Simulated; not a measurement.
# Ballistic conductance of cadmium normal to (101) and the Sharvin resistance of a point contact

Two pieces of metal that touch over a few nanometres have a resistance even if no electron is scattered in the contact. The opening admits only a limited number of electron waves, and this sets a floor that no purification of the metal can lower. Anyone who infers the size of a contact from its resistance needs the conductance per area behind that floor. We derive it for free electrons and apply it to hexagonal close-packed cadmium, with the current normal to the (101) planes.

## Counting channels

Take one transverse wavevector and one spin. A state moving forward with velocity $v_z>0$ carries the current $ev_z$ per unit length, and the density of such states per length and energy is $1/(hv_z)$. A small voltage $U$ fills an extra energy window $eU$ on one side, so that

$$I = ev_z\,\frac{1}{hv_z}\,eU = \frac{e^2}{h}\,U .$$

The velocity cancels, and every open channel conducts $e^2/h$ per spin. This assumes that no electron is scattered back.

A cross-section $A$ holds one transverse wavevector per area $(2\pi)^2/A$. The number of channels per spin is therefore

$$M=\frac{A\,S_\perp}{(2\pi)^2},$$

where $S_\perp$ is the area of the right-moving half of the Fermi surface, projected along the current. Up to here the result holds for any crystal; sheets that overlap in projection are each counted.

The free-electron approximation enters now. The Fermi surface becomes a sphere with $n=k_F^3/3\pi^2$ and $S_\perp=\pi k_F^2$, which gives

$$\frac{G}{A}=G_0\,\frac{k_F^2}{4\pi},\qquad G_0=\frac{2e^2}{h}.$$

## From area to contact

A circular orifice of radius $a$, much smaller than the mean free path $\lambda$, passes whatever falls on its area:

$$R_S=\frac{1}{(G/A)\,\pi a^2}.$$

In the opposite, diffusive limit the resistance is Maxwell's $\rho/2a$, with $\rho$ the resistivity. The sum of the two interpolates between the limits (Wexler). For a sphere, the Drude conductivity $ne^2\lambda/\hbar k_F$ gives

$$\rho\lambda=\frac{3}{4\,(G/A)},$$

and the ratio of the Maxwell to the Sharvin term is then $3\pi a/8\lambda$.

## Cadmium

Each atom contributes two valence electrons; the filled d shell is not counted. The starting structure for the full calculation came from the Crystallography Open Database.

| quantity | symbol | value | unit | origin |
| --- | --- | --- | --- | --- |
| valence (s and p) electrons in the cell | $Z$ | 8 | – | from the groups of the elements |
| cell volume | $V$ | 86.34 | Å³ | from the cell |
| cross-section of the cell normal to the current | $A$ | 18.41 | Å² | computed [1] |
| radius of the contact | $a$ | 1.5 | nm | chosen condition |
| largest error estimate of the full conductance (mostly its k mesh) | $\delta_G$ | 4.3 | % | computed [1] |

[1] Computed: unnamed code, plane-wave DFT, PBE, PAW files; ballistic transport by layer matching (Landauer), zero bias.

Constants: $G_0$ = 7.7481×10⁻⁵ S.

The electron density is

$$n=\frac{Z}{V}=\frac{8}{86.34\ \text{Å}^3}=0.09266\ \text{Å}^{-3},$$

and the Fermi wavevector

$$k_F=(3\pi^2\times0.09266\ \text{Å}^{-3})^{1/3}=1.400\ \text{Å}^{-1}.$$

The cross-section of the cell then carries, per spin,

$$M=\frac{Ak_F^2}{4\pi}=\frac{18.41\times1.400^2}{4\pi}=2.871$$

channels. The number need not be whole, because it is an average over transverse wavevectors.

With $1\ \text{Å}^{-2}=10^{20}\ \text{m}^{-2}$, the conductance per area is

$$\frac{G}{A}=\frac{7.7481\times10^{-5}\ \text{S}\times1.400^2\times10^{20}\ \text{m}^{-2}}{4\pi}=1.208\times10^{15}\ \text{S/m}^2 .$$

For a contact of radius 1.5 nm,

$$R_S=\frac{1}{1.208\times10^{15}\ \text{S/m}^2\times\pi\times(1.5\times10^{-9}\ \text{m})^2}=117\ \Omega .$$

The product of resistivity and mean free path is

$$\rho\lambda=\frac{0.75}{1.208\times10^{15}\ \text{S/m}^2}=6.21\times10^{-16}\ \Omega\,\text{m}^2 .$$

This product helps to judge whether the contact is ballistic. An assumed resistivity of $10^{-7}\ \Omega\,$m, for example, would mean a mean free path of about 6 nm. The Maxwell term would then add some 30 % to $R_S$; in a cold, pure sample it would be much smaller.

## Against the computed band structure

The reference counts the open channels of the band structure computed with the PBE functional, averaged over the transverse zone and over the thermal window of 300 K.

| quantity | model | reference value | unit | model less reference |
| --- | --- | --- | --- | --- |
| ballistic conductance per area | 1.208 | 0.619 (a) | 10¹⁵ S/m² | +0.589 (+95 %) |

(a) Full calculation, as in [1].

The sphere gives almost twice the computed conductance. The largest error estimate of the reference, 4.3 %, is far too small to matter here. The density is no way out either: $G/A$ varies as $n^{2/3}$, so a few per cent in the cell volume shift it by still less.

Both values count channels that each conduct perfectly, so the difference lies in the projected area of the Fermi surface. Merely folding the sphere into the Brillouin zone would leave that area unchanged. The lattice potential, however, opens gaps where the sphere crosses zone faces, and parts of the surface disappear.

The size of the loss can be argued. For a zone face normal to the current, a channel closes when the energy of its motion along the current falls in the gap. Equal areas of the projected disc correspond to equal intervals of that energy, so one gap removes at most the fraction gap/$E_F$ of the channels. The free-electron Fermi energy here is roughly 7 eV, and a gap of about 1 eV would cost little more than a tenth. One face is therefore not enough, and the loss must be shared among several, including oblique ones.

Cadmium offers many such crossings. Its primitive cell holds two atoms and four valence electrons, just enough to fill two bands. The sphere has twice the volume of the zone and is cut by several families of faces. With large enough gaps such a crystal would have no Fermi surface at all, so losing half the projected area is not surprising.

## What to use for the contact

The free-electron answer is 117 Ω, but the computed band structure implies a resistance nearly twice as large for the same radius. Conversely, a radius inferred from a measured resistance with the free-electron formula would come out too small, by a factor of about 1.4. For this metal and direction the sphere gives the order of magnitude, not a calibration.

The radius itself sets another limit. The Fermi wavelength $2\pi/k_F$ is about 0.45 nm, some 0.3 of the radius, and corrections to the continuous count are of the order of this ratio. A contact of only a few atoms has discrete channels and needs a separate treatment.

## A neighbouring quantity

The same law gives the conductance per area for current along the hexagonal axis. The sphere predicts the same value as for the (101) normal, whereas the crystal's value depends on the face. Comparing the two directions would test how unevenly the gaps cut the Fermi surface, and the electron density would drop out of the ratio.

Run time: 7.7 min on 4 threads of Arm Neoverse V1, shared host (SCF and transmission, PBE, Cd, 4 atoms, k-mesh 14×14×9, cutoff 420 eV).
